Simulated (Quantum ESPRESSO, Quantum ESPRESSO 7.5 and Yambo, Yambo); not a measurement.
# SnS2 (P-3m1): Bethe-Salpeter spectra with Yambo

Aim: follow the lowest exciton of SnS2 (P-3m1) as the mesh is refined.

Calculated with Quantum ESPRESSO 7.5 and Yambo 5.3.0; PBE and many-body steps on it, plane waves.

**1. The structure**

Symmetry: P-3m1, No. 164, trigonal system. The conventional cell has a = 3.646 Å, b = 3.646 Å, c = 5.893 Å, α = 90.00°, β = 90.00°, γ = 120.00°. Sn has 6 S at 2.58 Å nearest. S has 3 Sn at 2.58 Å nearest. Farther neighbours and most contacts between anions are not listed.

As a file:

```cif
data_structure
_symmetry_space_group_name_H-M 'P 1'
_symmetry_Int_Tables_number 1
_cell_length_a 3.6456
_cell_length_b 3.6456
_cell_length_c 5.8934
_cell_angle_alpha 90.000
_cell_angle_beta 90.000
_cell_angle_gamma 120.000
_cell_volume 67.83
loop_
_atom_site_label
_atom_site_type_symbol
_atom_site_fract_x
_atom_site_fract_y
_atom_site_fract_z
_atom_site_occupancy
Sn1 Sn 0.00000 0.00000 0.00000 1
S2 S 0.33333 0.66667 0.25275 1
S3 S 0.66667 0.33333 0.74725 1
```

Geometry: measured lattice (from a paper); atoms relaxed with PBE; the structure entry is the Materials Project's. The runs that relaxed it are not among those shown.

**2. Empty states on the mesh, 3×3×2 mesh, 117 bands**

This step: Quantum ESPRESSO 7.5; DFT, PBE, plane waves, norm-conserving pseudopotentials.

The sums over transitions need many empty states on a uniform mesh; this step solves for them.

Contents of pw.in:

```
&control
  calculation = 'nscf'
  prefix = 'x'
  outdir = 'o'
  pseudo_dir = 'pseudo'
/
&system
  ibrav = 0
  nat = 3
  ntyp = 2
  ecutwfc = 84.0
  nbnd = 117
  force_symmorphic = .true.
/
&electrons
  conv_thr = 1e-9
  electron_maxstep = 80
  diago_full_acc = .true.
  diago_thr_init = 5e-6
/
ATOMIC_SPECIES
  Sn 118.71 Sn.upf
  S 32.06 S.upf
CELL_PARAMETERS angstrom
  3.6455998776 0.0000000284 0.0000000000
  -1.8227999634 3.1571820918 0.0000000000
  0.0000000000 0.0000000000 5.8934000000
ATOMIC_POSITIONS crystal
  Sn 0.0000000000 0.0000000000 0.0000000000
  S 0.3333333333 0.6666666667 0.2527495428
  S 0.6666666667 0.3333333333 0.7472504572
K_POINTS automatic
  3 3 2 0 0 0
```

The run is started by

```sh
$ OMP_NUM_THREADS=1 mpirun -n 8 pw.x -nk 4 -in pw.in > pw.out
```

The program printed:

```text
Program PWSCF v.7.5 starts

     This program is part of the open-source Quantum ESPRESSO suite
     for quantum simulation of materials; please cite
         "P. Giannozzi et al., J. Phys.:Condens. Matter 21 395502 (2009);
         "P. Giannozzi et al., J. Phys.:Condens. Matter 29 465901 (2017);
         "P. Giannozzi et al., J. Chem. Phys. 152 154105 (2020);
     in publications or presentations arising from this work. More details at

     Atomic positions and unit cell read from directory:
     o/x.save/

     Message from routine setup:
[...]
51.3272  51.8013  52.0656  52.7524  53.2977  53.7243  54.3649  55.2286
     [... 3 further rows ...]
    68.9548  69.5324  69.6048  70.2432  70.3209  70.6936  72.4925  72.6224
    73.0970  73.2621  73.3563  74.0656  74.1608

          k =-0.0000 0.3849-0.3093 (  5940 PWs)   bands (ev):

     [... further k-points ...]

     highest occupied, lowest unoccupied level (ev):     7.4434    9.3137

     XML data file, pseudopotentials, collected wavefunctions

=------------------------------------------------------------------------------=
   JOB DONE.
=------------------------------------------------------------------------------=
```

The job ended after 7.6 s (8 MPI ranks of Arm Neoverse V2, shared host; peak memory 0.63 GiB; 59 s of CPU time).

This step gave:

- gap: 1.870 eV
- k of the valence top: 0, 0, 0
- k of the conduction bottom: 0, 0.3333, -0.5
- least direct gap: 1.920 eV
- k points computed: 6
- lowest point of the top converged band, above the valence top: 65.6509 eV

On this mesh the gap is 1.870 eV.

The density comes from a self-consistent run that is not shown.

**3. Conversion and set-up**

This step: Yambo 5.3.0; conversion and set-up on PBE, plane waves, norm-conserving pseudopotentials.

The states are converted to the many-body program's format and the q mesh is built.

The run is started by

```sh
$ (cd o/x.save; p2y > p2y.log; mv SAVE ../..); yambo > setup.log
```

The program printed:

```text
 Yambo, version 5.3.0

 [02] CORE Variables Setup
 =========================

  [02.01] Unit cells
  ==================

  Cell kind             :  HCP
  Atoms in the cell     :  Sn  S
  number of Sn atoms    :  1
  number of S  atoms    :  2

  List of atomic masses
  Mass of Sn    :  118.7100
  Mass of S     :  32.06000

  List of atomic coordinates    : [cc]
  Sn1       :  0.000000  0.000000  0.000000  order 1
  S1       : -0.313360E-7   3.97747      2.81485     order 2
  S2       :  3.444593  1.988737  8.322063  order 3

[...]
IBZ Q-points                                      :   6
 BZ  Q-points                                      :  18

 K/Q-points units:
 rlu = crystal or reduced units; cc = cartesian coordinates; iku = interal k-units

 Q [1]          [rlu]:  0.000000  0.000000  0.000000
 Q [2]          [rlu]:  0.000000  0.000000 -0.500000
 Q [3]          [rlu]:  0.71465E-16  0.33333       0.0000
 Q [4]          [rlu]:  0.71465E-16  0.33333     -0.50000
 Q [5]          [rlu]:  0.333333  0.333333  0.000000
 Q [6]          [rlu]:  0.333333  0.333333 -0.500000

  [03.01] X indexes
  =================

   [03.01.01] Sigma indexes
   ========================

 [06] Game Over & Game summary
```

**4. Screening and self-energy, 3×3×2 mesh, 117 bands, screening to 129.3 eV**

G0W0 replaces the xc potential by the self-energy, built once from these orbitals. Only a window of levels is corrected, while the sums run over the empty bands that the input names.

This step: G0W0 on PBE, plane waves, norm-conserving pseudopotentials.

Contents of gw1.in:

```
HF_and_locXC
gw0
dyson
ppa
em1d
rim_cut
RandQpts= 1000000
RandGvec= 1 RL
EXXRLvcs= 84 Ry
VXCRLvcs= 336 Ry
Chimod= "HARTREE"
% BndsRnXp
 1 | 117 |
%
NGsBlkXp= 9.5 Ry
% LongDrXp
 1 | 1 | 1 |
%
% GbndRnge
 1 | 117 |
%
DysSolver= "n"
ExtendOut
PPAPntXp= 27.21138 eV
% QPkrange
 1 | 1 | 16 | 19 |
 4 | 4 | 16 | 19 |
%
```

The run is started by

```sh
$ OMP_NUM_THREADS=1 mpirun -n 8 yambo -F gw1.in -J gw1 -C gw1 > gw1.log
```

The program printed:

```text
 Yambo, version 5.3.0

 [02] CORE Variables Setup
 =========================

  [... cell, symmetries and grids as in the set-up ...]

  [02.05] Energies & Occupations
  ==============================

  [X] === General ===
  [X] Electronic Temperature                        :  0.000000  0.000000 [eV K]
  [X] Bosonic    Temperature                        :  0.000000  0.000000 [eV K]
  [X] Finite Temperature mode                       : no
  [X] El. density                                   :  0.50124E+24 [cm-3]
[...]
QP @ state[ 1 ] b range                          :  16  19
   QP @ state[ 2 ] K range                          :   4   4
   QP @ state[ 2 ] b range                          :  16  19
   GF energies kind                                 : Perdew, Burke & Ernzerhof(X)+Perdew, Burke & Ernzerhof(C)
   GF WF`s kind                                     : Perdew, Burke & Ernzerhof(X)+Perdew, Burke & Ernzerhof(C)
   Xs energies kind                                 : Perdew, Burke & Ernzerhof(X)+Perdew, Burke & Ernzerhof(C)
   Xs WF`s kind                                     : Perdew, Burke & Ernzerhof(X)+Perdew, Burke & Ernzerhof(C)

 [11] Game Over & Game summary
```

This step gave:

* G0W0 gap on the points computed: 2.761 eV
* starting gap on the mesh: 1.870 eV
* k of the valence top: 0, 0, 0
* k of the conduction bottom: 0, 0.3333, -0.5
* least direct G0W0 gap on the computed points: 2.831 eV

The gap on the mesh goes from 1.87 eV to 2.76 eV, a correction of +0.89 eV.

The gap opens by 0.890 eV; the next steps shift the empty bands rigidly by 0.911 eV, the correction at the start's least direct gap. The exciton steps add spin-orbit coupling, which this shift does not hold.

**5. Empty states on the mesh, 3×3×2 mesh, 64 bands**

This step: Quantum ESPRESSO 7.5; DFT, PBE with spin-orbit coupling, plane waves, norm-conserving pseudopotentials.

Edit pw.in of step 2 so:

```diff
@@ -11,4 +11,6 @@
   ecutwfc = 84.0
-  nbnd = 117
+  nbnd = 64
   force_symmorphic = .true.
+  noncolin = .true.
+  lspinorb = .true.
 /
```

The run is started by

```sh
$ OMP_NUM_THREADS=1 mpirun -n 8 pw.x -nk 4 -in pw.in > pw.out
```

The program printed:

```text
[banner, memory and clock lines left out]
Program PWSCF v.7.5 starts

     Atomic positions and unit cell read from directory:
     o/x.save/

     Message from routine setup:
     using ibrav=0 with symmetry is DISCOURAGED, use correct ibrav instead

     bravais-lattice index     =            0
     lattice parameter (alat)  =       6.8892  a.u.
     unit-cell volume          =     457.7530 (a.u.)^3
     number of atoms/cell      =            3
     number of atomic types    =            2
     number of electrons       =        34.00
[...]
k = 0.0000 0.0000-0.3093 (  5936 PWs)   bands (ev):

  -121.3804-121.3804 -82.4342 -82.4342 -74.8732 -74.8732 -74.8674 -74.8674
[...]
k =-0.0000 0.3849 0.0000 (  5960 PWs)   bands (ev):

  -121.3804-121.3804 -82.4343 -82.4343 -74.8736 -74.8736 -74.8675 -74.8675
[...]
18.6748  18.6748  19.4745  19.4745  20.2923  20.2923  21.1930  21.1930
    22.2908  22.2908  22.3788  22.3788  24.5502  24.5502  24.7521  24.7521

          k =-0.0000 0.3849-0.3093 (  5940 PWs)   bands (ev):

     [... further k-points ...]

     highest occupied, lowest unoccupied level (ev):     7.4547    9.3205

     XML data file, pseudopotentials, collected wavefunctions
```

Run time: 7.7 s. Hardware: 8 MPI ranks; peak memory 0.71 GiB.

This step gave:

```
gap                                                           : 1.866 eV
k of the valence top                                          : 0, 0, 0
k of the conduction bottom                                    : 0, 0.3333, -0.5
least direct gap                                              : 1.918 eV
k points computed                                             : 6
lowest point of the top converged band, above the valence top : 14.12 eV
```

On this mesh the gap is 1.866 eV.

The density comes from a self-consistent run that is not shown, made with spin-orbit coupling and fully relativistic files.

**6. Conversion and set-up**

This step: Yambo 5.3.0; conversion and set-up on PBE with spin-orbit coupling, plane waves, norm-conserving pseudopotentials.

The run is started by

```sh
$ (cd o/x.save; p2y > p2y.log; mv SAVE ../..); yambo > setup.log
```

The program printed:

```text
 Yambo, version 5.3.0

 [02] CORE Variables Setup
 =========================

  [02.01] Unit cells
  ==================

  Cell kind             :  HCP
  Atoms in the cell     :  Sn  S
  number of Sn atoms    :  1
  number of S  atoms    :  2

  List of atomic masses
  Mass of Sn    :  118.7100
  Mass of S     :  32.06000

  List of atomic coordinates    : [cc]
  Sn1       :  0.000000  0.000000  0.000000  order 1
  S1       : -0.313360E-7   3.97747      2.81485     order 2
  S2       :  3.444593  1.988737  8.322063  order 3

[...]
IBZ Q-points                                      :   6
 BZ  Q-points                                      :  18

 K/Q-points units:
 rlu = crystal or reduced units; cc = cartesian coordinates; iku = interal k-units

 Q [1]          [rlu]:  0.000000  0.000000  0.000000
 Q [2]          [rlu]:  0.000000  0.000000 -0.500000
 Q [3]          [rlu]:  0.71465E-16  0.33333       0.0000
 Q [4]          [rlu]:  0.71465E-16  0.33333     -0.50000
 Q [5]          [rlu]:  0.333333  0.333333  0.000000
 Q [6]          [rlu]:  0.333333  0.333333 -0.500000

  [03.01] X indexes
  =================

   [03.01.01] Sigma indexes
   ========================

 [06] Game Over & Game summary
```

(Part 1 of 3 ends here.)

[Paths, hosts, dates, memory and timing lines, banners, echoed tables and standing remarks are left out of the program output.]

[Logs are printed without paths, hosts, clocks, repeated set-up lines and the standing remarks that a program may print on its own settings, such as how far it seeks lower states.]

[Runs of the session that timed out or met a known fault of the program may be left out.]

[Hosts, paths, dates, database ids (printed as entryN), source tags and the programs' standing remarks are cut or masked in the printed files.]
